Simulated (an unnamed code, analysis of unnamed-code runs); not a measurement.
# A hop of H in MgH2 (P4_2/mnm), charge 0

How high is the barrier when H changes place in MgH2 (P4_2/mnm)? The case: V_H hop (2.5 Å), charge 0, in a cell of 72 host atoms with 1 H taken out.

Calculated with the unnamed code; plane-wave PAW DFT, r2SCAN; nudged elastic band between two relaxed defect structures.

## Step 1: Starting point

The cell holds 71 atoms: 24 Mg and 47 H. Cell: a = 8.970 Å, b = 8.970 Å, c = 8.990 Å, α = 90.0°, β = 90.0°, γ = 90.0°. It derives from MgH2 (space group P4_2/mnm). Nearest the centre at fractional (0.500, 0.500, 0.500): H47 at 1.24 Å, Mg67 at 1.50 Å, Mg61 at 1.50 Å, H15 at 2.44 Å, H70 at 2.44 Å, H64 at 2.44 Å, H9 at 2.44 Å, Mg25 at 3.17 Å.

The cell's shortest repeat is 9.0 Å.

## Step 2: Relaxation of the start point, charge 0

The ends come first: from an unrelaxed start the top is counted from too high an energy, and the barrier comes out too low. Small random displacements break the symmetry of the ideal sites, so that the defect can distort if it gains by it. The cell holds an odd number of electrons, so the run is spin-polarised with the moment held at 1 μB.

The input, q0_M1.start/input.yaml:

```yaml
crystal:
  lattice:
    - [8.97000988, 0.0, 0.0]
    - [0.0, 8.97000988, 0.0]
    - [0.0, 0.0, 8.98962369]
  atoms:
    - { symbol: Mg, position: [0.25, 0.25, 0.16666667] }
    - { symbol: Mg, position: [0.0, 0.0, 0.0] }
    - { symbol: H, position: [0.34769609, 0.34769609, 0.0] }
    - { symbol: H, position: [0.40230391, 0.09769609, 0.16666667] }
    - { symbol: H, position: [0.15230391, 0.15230391, 0.0] }
    - { symbol: H, position: [0.09769609, 0.40230391, 0.16666667] }
    - { symbol: Mg, position: [0.25, 0.25, 0.5] }
    - { symbol: Mg, position: [0.0, 0.0, 0.33333333] }
    - { symbol: H, position: [0.34769609, 0.34769609, 0.33333333] }
    - { symbol: H, position: [0.40230391, 0.09769609, 0.5] }
    - { symbol: H, position: [0.15230391, 0.15230391, 0.33333333] }
    - { symbol: H, position: [0.09769609, 0.40230391, 0.5] }
    - { symbol: Mg, position: [0.25, 0.25, 0.83333333] }
    - { symbol: Mg, position: [0.0, 0.0, 0.66666667] }
    - { symbol: H, position: [0.34769609, 0.34769609, 0.66666667] }
    - { symbol: H, position: [0.40230391, 0.09769609, 0.83333333] }
    - { symbol: H, position: [0.15230391, 0.15230391, 0.66666667] }
    - { symbol: H, position: [0.09769609, 0.40230391, 0.83333333] }
    - { symbol: Mg, position: [0.25, 0.75, 0.16666667] }
    - { symbol: Mg, position: [0.0, 0.5, 0.0] }
    - { symbol: H, position: [0.34769609, 0.84769609, 0.0] }
    - { symbol: H, position: [0.40230391, 0.59769609, 0.16666667] }
    - { symbol: H, position: [0.15230391, 0.65230391, 0.0] }
    - { symbol: H, position: [0.09769609, 0.90230391, 0.16666667] }
    - { symbol: Mg, position: [0.25, 0.75, 0.5] }
    - { symbol: Mg, position: [0.0, 0.5, 0.33333333] }
    - { symbol: H, position: [0.34769609, 0.84769609, 0.33333333] }
    - { symbol: H, position: [0.15230391, 0.65230391, 0.33333333] }
    - { symbol: H, position: [0.09769609, 0.90230391, 0.5] }
    - { symbol: Mg, position: [0.25, 0.75, 0.83333333] }
    - { symbol: Mg, position: [0.0, 0.5, 0.66666667] }
    - { symbol: H, position: [0.34769609, 0.84769609, 0.66666667] }
    - { symbol: H, position: [0.40230391, 0.59769609, 0.83333333] }
    - { symbol: H, position: [0.15230391, 0.65230391, 0.66666667] }
    - { symbol: H, position: [0.09769609, 0.90230391, 0.83333333] }
    - { symbol: Mg, position: [0.75, 0.25, 0.16666667] }
    - { symbol: Mg, position: [0.5, 0.0, 0.0] }
    - { symbol: H, position: [0.84769609, 0.34769609, 0.0] }
    - { symbol: H, position: [0.90230391, 0.09769609, 0.16666667] }
    - { symbol: H, position: [0.65230391, 0.15230391, 0.0] }
    - { symbol: H, position: [0.59769609, 0.40230391, 0.16666667] }
    - { symbol: Mg, position: [0.75, 0.25, 0.5] }
    - { symbol: Mg, position: [0.5, 0.0, 0.33333333] }
    - { symbol: H, position: [0.84769609, 0.34769609, 0.33333333] }
    - { symbol: H, position: [0.90230391, 0.09769609, 0.5] }
    - { symbol: H, position: [0.65230391, 0.15230391, 0.33333333] }
    - { symbol: H, position: [0.59769609, 0.40230391, 0.5] }
    - { symbol: Mg, position: [0.75, 0.25, 0.83333333] }
    - { symbol: Mg, position: [0.5, 0.0, 0.66666667] }
    - { symbol: H, position: [0.84769609, 0.34769609, 0.66666667] }
    - { symbol: H, position: [0.90230391, 0.09769609, 0.83333333] }
    - { symbol: H, position: [0.65230391, 0.15230391, 0.66666667] }
    - { symbol: H, position: [0.59769609, 0.40230391, 0.83333333] }
    - { symbol: Mg, position: [0.75, 0.75, 0.16666667] }
    - { symbol: Mg, position: [0.5, 0.5, 0.0] }
    - { symbol: H, position: [0.84769609, 0.84769609, 0.0] }
    - { symbol: H, position: [0.90230391, 0.59769609, 0.16666667] }
    - { symbol: H, position: [0.65230391, 0.65230391, 0.0] }
    - { symbol: H, position: [0.59769609, 0.90230391, 0.16666667] }
    - { symbol: Mg, position: [0.75, 0.75, 0.5] }
    - { symbol: Mg, position: [0.5, 0.5, 0.33333333] }
    - { symbol: H, position: [0.84769609, 0.84769609, 0.33333333] }
    - { symbol: H, position: [0.90230391, 0.59769609, 0.5] }
    - { symbol: H, position: [0.65230391, 0.65230391, 0.33333333] }
    - { symbol: H, position: [0.59769609, 0.90230391, 0.5] }
    - { symbol: Mg, position: [0.75, 0.75, 0.83333333] }
    - { symbol: Mg, position: [0.5, 0.5, 0.66666667] }
    - { symbol: H, position: [0.84769609, 0.84769609, 0.66666667] }
    - { symbol: H, position: [0.90230391, 0.59769609, 0.83333333] }
    - { symbol: H, position: [0.65230391, 0.65230391, 0.66666667] }
    - { symbol: H, position: [0.59769609, 0.90230391, 0.83333333] }
basis:
  ecutwfc: 500
  xc_grid: 2
hamiltonian:
  xc: r2scan
kpoints:
  mp_grid: { grid: [1, 1, 1] }
magnetization:
  spin_polarized: true
  initial_magnetization: 1
  spin_locking: { lock_magnetization: hard }
scf:
  occupations: { method: fixed }
  max_iter: 100
output:
  forces: true
relax:
  f_tol: 0.02
  max_steps: 70
  random_displacement: { amplitude: 0.03, seed: 8495 }
```

Command:

```
dft run input.yaml --threads 4 --pin off --max-ram 7536MiB --backend cpu --events-out ev --progress --plain --runs-dir out
```

Numbers of over 12 decimals in the logs are rounded to 6 here.

The program printed:

```text
[... repeated set-up lines and file paths are left out, and long positions are rounded to six places ...]
Warning: This run holds its total moment fixed (magnetization.spin_locking.lock_magnetization: hard) and mixes its density by anderson or broyden (scf.mixing.algorithm, typed or taken by auto). [...]
The last accepted step is kept in <dir> (removed where the run ends without a failure and the disk answers)
Engine: dft, aarch64-unknown-linux-gnu
Pseudopotentials: kind: paw
Pseudopotential: Mg, paw, valence charge 10, recommended cutoff 500 eV (meta_gga), Mg.paw
Pseudopotential: H, paw, valence charge 1, recommended cutoff 500 eV (meta_gga), H.paw
Functional definition: r2SCAN
  parameter k0 = 0.174
  parameter k1 = 0.065
  parameter a1 = 4.9479
  exchange = r2scan_x(k0 = k0, k1 = k1, a1 = a1)
  correlation = r2scan_c
Crystal: 71 atoms, lattice volume = 723.315 Å³
Basis set: ecut = 500 eV, 18333 PW (Γ), exchange–correlation on 144×144×144 points (8 copies of the dense FFT grid, shifted against one another)
Bands: 215, of which v1, the nominal top of the filled ones, is band 144 counted from 1 (143 counted from 0)
Symmetry: 1 space group operations
k-points: 1
Non-local potential: Mg, projectors of the file, l = 0: 3, l = 1: 2, l = 2: 1
Non-local potential: H, projectors of the file, l = 0: 2, l = 1: 1
PAW form: soft (Blöchl's): semilocal exchange-correlation on the pseudo side does not see the compensation charge
PAW frozen core: Mg, regenerated for the run's functional (the file was generated under x = pbe(κ = 0.804, μ = 0.219515), c = pbe(β = 0.066725))
PAW one-centre angular grid: Mg, 302 points (default); XC on 224 Gauss nodes
PAW one-centre angular grid: H, 302 points (default); XC on 160 Gauss nodes
Initial density: superposition of atomic densities (chi_scale 0.1, normalization cell, long waves kept (reshape's long-wave potential 0.02 eV rms))
Starting moments: Σ|m| = 1 μB on 71 of 71 sites
Initial wavefunctions: pseudopotential atomic-orbital guess
Functional: x = r2scan, c = r2scan; τ floored in thin density (d = 2e-4 eV/Å³)
SCF iter   1: F=—  HF=-47006.012432 eV  |F-HF|=—  |Δ(HF+E_count)|=         —  Δρ=4.05e-2 (↑4.02e-2 ↓4.05e-2)  dr2=4.28e1  dr2_τ=6.55e-2  dr2_m=4.97e-2  M=1.000 μB ∫|m|=1.040 μB  β_m=1.20  ethr=3.10e-3  ⟨swp⟩=5.0  Hψ=1164  notcnv=0  defer=132
preconditioner: auto → Resta (q_TF=auto, 2.339 Å⁻¹)  ε∞=2.3  [insulator: Δε(μ)=1.512 eV  Ē_g=11.936 eV  n_scr=170 (ndim 8)  ℏωp=13.5 eV  f_vac=0.000  ε∞_Penn≈2.3]
spin=Collinear: Resta preconditioning applied to the charge; magnetization (m = ρ↑ − ρ↓) channel mixes plain (no charge-response kernel on spin).
SCF iter   2: F=—  HF=-47003.294889 eV  |F-HF|=—  |Δ(HF+E_count)|=    2.72e0  Δρ=2.87e-2 (↑2.85e-2 ↓2.87e-2)  dr2=2.23e1  dr2_τ=7.53e-2  dr2_m=1.02e-3  M=1.000 μB ∫|m|=1.107 μB  β_m=1.20  ethr=3.10e-3  ⟨swp⟩=2.0  Hψ=456  notcnv=0  defer=134  κ⁻¹=1.0e0(r=1)
SCF iter   3: F=—  HF=-46999.348055 eV  |F-HF|=—  |Δ(HF+E_count)|=    3.95e0  Δρ=5.03e-3 (↑4.48e-3 ↓5.03e-3)  dr2=2.22e-1  dr2_τ=3.18e-2  dr2_m=6.02e-3  M=1.000 μB ∫|m|=1.149 μB  β_m=1.20  ethr=3.10e-3  ⟨swp⟩=2.5  Hψ=479  notcnv=0  defer=136  κ⁻¹=4.0e-3(r=2)
SCF iter   4: F=—  HF=-46999.533013 eV  |F-HF|=—  |Δ(HF+E_count)|=   1.85e-1  Δρ=3.19e-3 (↑3.19e-3 ↓3.11e-3)  dr2=1.13e-1  dr2_τ=4.76e-3  dr2_m=4.98e-4  M=1.000 μB ∫|m|=1.107 μB  β_m=1.20  ethr=7.75e-5  ⟨swp⟩=3.0  Hψ=470  notcnv=0  defer=139  κ⁻¹=1.5e-3(r=3)
SCF iter   5: F=—  HF=-46999.650216 eV  |F-HF|=—  |Δ(HF+E_count)|=   1.17e-1  Δρ=1.26e-3 (↑1.26e-3 ↓1.26e-3)  dr2=1.80e-2  dr2_τ=5.56e-4  dr2_m=3.86e-4  M=1.000 μB ∫|m|=1.089 μB  β_m=1.20  ethr=3.95e-5  ⟨swp⟩=4.0  Hψ=403  notcnv=0  defer=139  κ⁻¹=5.6e-4(r=4)
SCF iter   6: F=—  HF=-46999.672630 eV  |F-HF|=—  |Δ(HF+E_count)|=   2.24e-2  Δρ=2.61e-4 (↑2.32e-4 ↓2.61e-4)  dr2=1.03e-3  dr2_τ=1.33e-5  dr2_m=2.76e-5  M=1.000 μB ∫|m|=1.088 μB  β_m=1.20  ethr=6.29e-6  ⟨swp⟩=2.5  Hψ=546  notcnv=0  defer=139  κ⁻¹=4.2e-5(r=5)
SCF iter   7: F=—  HF=-46999.673053 eV  |F-HF|=—  |Δ(HF+E_count)|=   4.23e-4  Δρ=1.20e-4 (↑1.20e-4 ↓1.09e-4)  dr2=2.59e-4  dr2_τ=2.96e-6  dr2_m=3.94e-6  M=1.000 μB ∫|m|=1.091 μB  β_m=1.20  ethr=3.60e-7  ⟨swp⟩=3.0  Hψ=540  notcnv=0  defer=139  κ⁻¹=9.1e-6(r=6)
SCF iter   8: F=—  HF=-46999.673111 eV  |F-HF|=—  |Δ(HF+E_count)|=   5.81e-5  Δρ=3.97e-5 (↑3.73e-5 ↓3.97e-5)  dr2=2.81e-5  dr2_τ=5.83e-7  dr2_m=6.59e-7  M=1.000 μB ∫|m|=1.091 μB  β_m=1.20  ethr=9.02e-8  ⟨swp⟩=2.5  Hψ=588  notcnv=0  defer=139  κ⁻¹=1.1e-6(r=7)
SCF iter   9: F=—  HF=-46999.673141 eV  |F-HF|=—  |Δ(HF+E_count)|=   3.00e-5  Δρ=2.32e-5 (↑2.28e-5 ↓2.32e-5)  dr2=1.02e-5  dr2_τ=1.77e-7  dr2_m=2.62e-8  M=1.000 μB ∫|m|=1.090 μB  β_m=1.20  ethr=3.48e-9  ⟨swp⟩=4.0  Hψ=1064  notcnv=0  κ⁻¹=1.0e-7(r=8)
SCF iter  10: F=—  HF=-46999.673154 eV  |F-HF|=—  |Δ(HF+E_count)|=   1.25e-5  Δρ=7.87e-6 (↑7.31e-6 ↓7.87e-6)  dr2=1.08e-6  dr2_τ=1.40e-8  dr2_m=7.51e-8  M=1.000 μB ∫|m|=1.090 μB  β_m=1.20  ethr=3.48e-9  ⟨swp⟩=3.5  Hψ=892  notcnv=0  κ⁻¹=3.0e-8(r=8)
SCF iter  11: F=-46999.673154 eV  HF=-46999.673154 eV  |F-HF|=1.13e-7  |Δ(HF+E_count)|=   1.61e-7  Δρ=2.89e-6 (↑2.60e-6 ↓2.89e-6)  dr2=1.83e-7  dr2_τ=9.42e-10  dr2_m=7.72e-9  M=1.000 μB ∫|m|=1.090 μB  ethr=3.76e-10  ⟨swp⟩=3.5  Hψ=816  notcnv=0
SCF 1 converged in 11 iterations: F = -46999.673154 eV  dr2 = 1.83e-7
  greatest PAW one-centre occupation: 1.000 electrons in one spin orbital (limit 2), on the Mg atom at site 60 (counted from 0), in its partial waves of l = 0
relax step   1: F+E_penalty+E_count = -46999.67315370 eV  Δ(F+E_penalty+E_count) = +0.000e0 eV  max|allowed force component| = 3.206e-1 eV/Å  Δτ_max = 0.0000 Å  (11 SCF iters, dr2 threshold 1.00e-5 eV, accepted)
[... the SCF cycles and remarks between the steps are left out from here to the last step ...]
relax step   2: F+E_penalty+E_count = -46999.70225674 eV  Δ(F+E_penalty+E_count) = -2.910e-2 eV  max|allowed force component| = 3.971e-1 eV/Å  Δτ_max = 0.1027 Å  (9 SCF iters, dr2 threshold 6.42e-6 eV, accepted)
relax step   3: F+E_penalty+E_count = -46999.83691619 eV  Δ(F+E_penalty+E_count) = -1.347e-1 eV  max|allowed force component| = 1.032e-2 eV/Å  Δτ_max = 0.0643 Å  (8 SCF iters, dr2 threshold 9.86e-6 eV, accepted)
iter 1 solved again at ethr=6.42e-11 eV; its pass at ethr=3.10e-3 eV (dr2=1.84e-7 eV) is discarded
SCF iter   1: F=—  HF=-46999.836916 eV  |F-HF|=—  |Δ(HF+E_count)|=         —  Δρ=3.56e-6 (↑3.29e-6 ↓3.56e-6)  dr2=1.84e-7  dr2_τ=1.43e-9  dr2_m=1.28e-8  M=1.000 μB ∫|m|=1.090 μB  β_m=1.20  ethr=6.42e-11  ⟨swp⟩=1.0  Hψ=1036  notcnv=0  defer=134
SCF iter   2: F=—  HF=-46999.836916 eV  |F-HF|=—  |Δ(HF+E_count)|=   2.04e-7  Δρ=2.40e-6 (↑2.36e-6 ↓2.40e-6)  dr2=1.06e-7  dr2_τ=6.80e-10  dr2_m=8.36e-10  M=1.000 μB ∫|m|=1.090 μB  β_m=1.20  ethr=6.42e-11  ⟨swp⟩=2.0  Hψ=393  notcnv=0  defer=134  κ⁻¹=1.0e0(r=1)
SCF iter   3: F=—  HF=-46999.836916 eV  |F-HF|=—  |Δ(HF+E_count)|=   1.25e-7  Δρ=1.03e-6 (↑1.01e-6 ↓1.03e-6)  dr2=2.11e-8  dr2_τ=1.33e-10  dr2_m=7.40e-10  M=1.000 μB ∫|m|=1.090 μB  β_m=1.20  ethr=3.48e-11  ⟨swp⟩=3.5  Hψ=821  notcnv=0  κ⁻¹=1.1e-1(r=2)
SCF iter   4: F=-46999.836916 eV  HF=-46999.836916 eV  |F-HF|=1.94e-9  |Δ(HF+E_count)|=   3.45e-8  Δρ=3.16e-7 (↑3.11e-7 ↓3.16e-7)  dr2=2.50e-9  dr2_τ=9.79e-12  dr2_m=1.93e-10  M=1.000 μB ∫|m|=1.090 μB  ethr=7.35e-12  ⟨swp⟩=3.0  Hψ=802  notcnv=0
SCF 4 converged in 4 iterations: F = -46999.836916 eV  dr2 = 2.50e-9
relax step   4: F+E_penalty+E_count = -46999.83691627 eV  Δ(F+E_penalty+E_count) = -7.743e-8 eV  max|allowed force component| = 1.035e-2 eV/Å  Δτ_max = 0.0000 Å  (4 SCF iters, accepted)
iter 1 solved again at ethr=1.00e-12 eV; its pass at ethr=3.10e-3 eV (dr2=2.49e-9 eV) is discarded
SCF iter   1: F=—  HF=-46999.836916 eV  |F-HF|=—  |Δ(HF+E_count)|=         —  Δρ=3.17e-7 (↑3.10e-7 ↓3.17e-7)  dr2=2.49e-9  dr2_τ=9.90e-12  dr2_m=1.94e-10  M=1.000 μB ∫|m|=1.090 μB  β_m=1.20  ethr=1.00e-12  ⟨swp⟩=2.5  Hψ=1285  notcnv=0  defer=132
SCF iter   2: F=-46999.836916 eV  HF=-46999.836916 eV  |F-HF|=1.01e-9  |Δ(HF+E_count)|=   1.49e-9  Δρ=2.03e-7 (↑1.98e-7 ↓2.03e-7)  dr2=1.47e-9  dr2_τ=4.09e-12  dr2_m=1.18e-11  M=1.000 μB ∫|m|=1.090 μB  ethr=1.00e-12  ⟨swp⟩=2.0  Hψ=725  notcnv=0
SCF 5 converged in 2 iterations: F = -46999.836916 eV  dr2 = 1.47e-9
SCF converged after 2 iterations
Stability not checked: this state was not tested for a lower state beside it, because the mixer in use, unlike msr1, does not test its closes by its own steps (another_mixer; see scf.mixing.algorithm and scf.lower_state_search)
Magnetization: 1.0000 μB (144.0000 up, 143.0000 down)
Absolute magnetization: 1.0893 μB (∫|ρ↑−ρ↓|, with the PAW one-centre terms)
Spin contamination: 0.0025 ħ² per cell (⟨S²⟩ above its minimum at these occupations)
Per-site moments (μB) at R_I (Å): [(0.000870429, 0.797480), (0.000339683, 0.795868), (0.00183318, 0.799395), [... 68 left out ...]
Free energy (F): -46999.836916 eV
Harris-Foulkes:  -46999.836916 eV  (|F-HF|=1.01e-9)
Internal energy: -46999.836916 eV  (E = F + TS)
E sigma→0 (E₀):  -46999.836916 eV
Fermi energy:    4.084546 (↑ 4.084546, ↓ 1.228453) eV
--- Per-component energies (eV) ---
  E_band       = -9357.111152
  E_kinetic    = 2490.600951
  E_local      = -41328.297637  (includes V_loc(G=0)·N_el)
  E_nonlocal   = 2360.582787
  E_hartree    = 14833.117735
  E_xc         = -1099.242780
  E_vxc        = -1561.213452  (∫ρ·V_xc dr)
  E_paw        = -7133.971881  (= ΣΔE_a)
  E_vpaw       = -1069.899140  (= ΣTr[D̂ρ^β])
  E_aug_tail   = -0.022583  (compensation charges beyond the density's cutoff)
  E_vtau       = 84.902278  (kinetic-family band-sum trace: ∫τ·v_τ [+ j·A + Jᵃ·Aᵃ] dr)
  E_ewald      = -17121.974512
  E_core_change = -0.628996  (= ΣΔE_core)
  E_smearing   = -0.000000  (= −TS)
  E_closure    = 0.000000  (closes the sum)
  Σ components = -46999.836916   (vs F -46999.836916, Δ=0.00e0)
--- Forces (eV/Å), atoms counted from 1 ---
  atom   1  Mg     0.00128466     0.00238257     0.00947501
  atom   2  Mg     0.00563233     0.00244091    -0.00140596
  [... 4 atoms left out ...]
  atom   7  Mg    -0.00266422     0.00014031     0.00275579
  [... 1 atom left out ...]
  atom   9  H     -0.00168218     0.00113610     0.00396674
  [... 5 atoms left out ...]
  atom  15  H     -0.00056248     0.00316985    -0.00185928
  [... 9 atoms left out ...]
  atom  25  Mg    -0.00639025    -0.00162479     0.00119157
  [... 21 atoms left out ...]
  atom  47  H      0.00342665     0.00202400     0.00072876
  [... 12 atoms left out ...]
  atom  60  Mg     0.00355067    -0.00228481    -0.00091476
  atom  61  Mg     0.00118929     0.00067870     0.00723247
  [... 2 atoms left out ...]
  atom  64  H      0.00285958     0.00016071    -0.00010784
  [... 2 atoms left out ...]
  atom  67  Mg     0.00443378     0.00043051    -0.00398491
  [... 2 atoms left out ...]
  atom  70  H      0.00118153    -0.00038130    -0.00246520
  [... 1 atom left out ...]
  max |Σ_I F_I| component: 4.81e-3 eV/Å
--- Relaxed structure (4 steps of the walk, 4 accepted, 0 SCFs on fresh bases) ---
  F+E_penalty+E_count = -46999.83691627 eV   max|allowed force component| = 1.035e-2 eV/Å
  atoms:
    - { symbol: Mg, position: [0.249438, 0.249647, 0.166413] }
    - { symbol: Mg, position: [0.000320, -0.000426, 0.000330] }
    [... 4 atoms left out ...]
    - { symbol: Mg, position: [0.250071, 0.251730, 0.499983] }
    [... 1 atom left out ...]
    - { symbol: H, position: [0.346782, 0.348417, 0.332552] }
    [... 5 atoms left out ...]
    - { symbol: H, position: [0.346757, 0.348374, 0.667500] }
    [... 9 atoms left out ...]
    - { symbol: Mg, position: [0.250545, 0.750218, 0.500074] }
    [... 21 atoms left out ...]
    - { symbol: H, position: [0.595603, 0.404099, 0.500149] }
    [... 12 atoms left out ...]
    - { symbol: Mg, position: [0.748238, 0.750388, 0.500318] }
    - { symbol: Mg, position: [0.500030, 0.500028, 0.331634] }
    [... 2 atoms left out ...]
    - { symbol: H, position: [0.651449, 0.653554, 0.332995] }
    [... 2 atoms left out ...]
    - { symbol: Mg, position: [0.499877, 0.500118, 0.668554] }
    [... 2 atoms left out ...]
    - { symbol: H, position: [0.651549, 0.653471, 0.667548] }
    [... 1 atom left out ...]
```

Elapsed: 53 s, on 4 threads of Arm Neoverse V2, shared host; peak memory 1.5 GiB; 3.5 min of CPU time.

Relaxation path:

```csv
step,energy less that of the first step (eV),largest force component (eV/Å)
1,0.0000,0.3206
2,-0.0291,0.3971
3,-0.1638,0.0103
4,-0.1638,0.0104
```

The atoms that moved most (Å, from the sites as typed, ahead of the random displacement, the mean shift of all atoms taken out):

```csv
atom,dx,dy,dz,length
H47,-0.019,0.013,0.000,0.023
H65,0.003,0.017,0.000,0.017
Mg61,0.000,-0.002,-0.017,0.017
H12,-0.016,-0.006,-0.001,0.017
Mg60,-0.016,0.001,0.001,0.016
Mg67,-0.001,-0.002,0.015,0.015
H22,0.004,-0.004,-0.012,0.014
Mg7,0.001,0.013,-0.002,0.013
```

Neighbours of H47 at the end:

```csv
atom,distance (Å)
Mg61,1.942
Mg67,1.942
Mg42,1.957
H15,2.738
H9,2.739
H64,2.742
H70,2.742
H52,2.754
H46,2.754
H44,2.755
H50,2.756
```

Numbers from this step:

* free energy: -46999.8369 eV
* total moment: 1 μB
* integral of the absolute spin density: 1.089 μB
* spin contamination: 0.002546
* r.m.s. move of the farther half of the atoms: 0.004910 Å
* largest move from the ideal geometry of this structure, a common shift of the far atoms taken out: 0.02561 Å

The relaxation gained 0.164 eV and ended with a largest force component of 0.010 eV/Å.

(Continued in part 2 of 4.)

[Logs are printed without paths, hosts, clocks, repeated set-up lines and the standing remarks that a program may print on its own settings, such as how far it seeks lower states.]

[Hosts, paths, dates, database ids (printed as entryN), source tags and the programs' standing remarks are cut or masked in the printed files.]
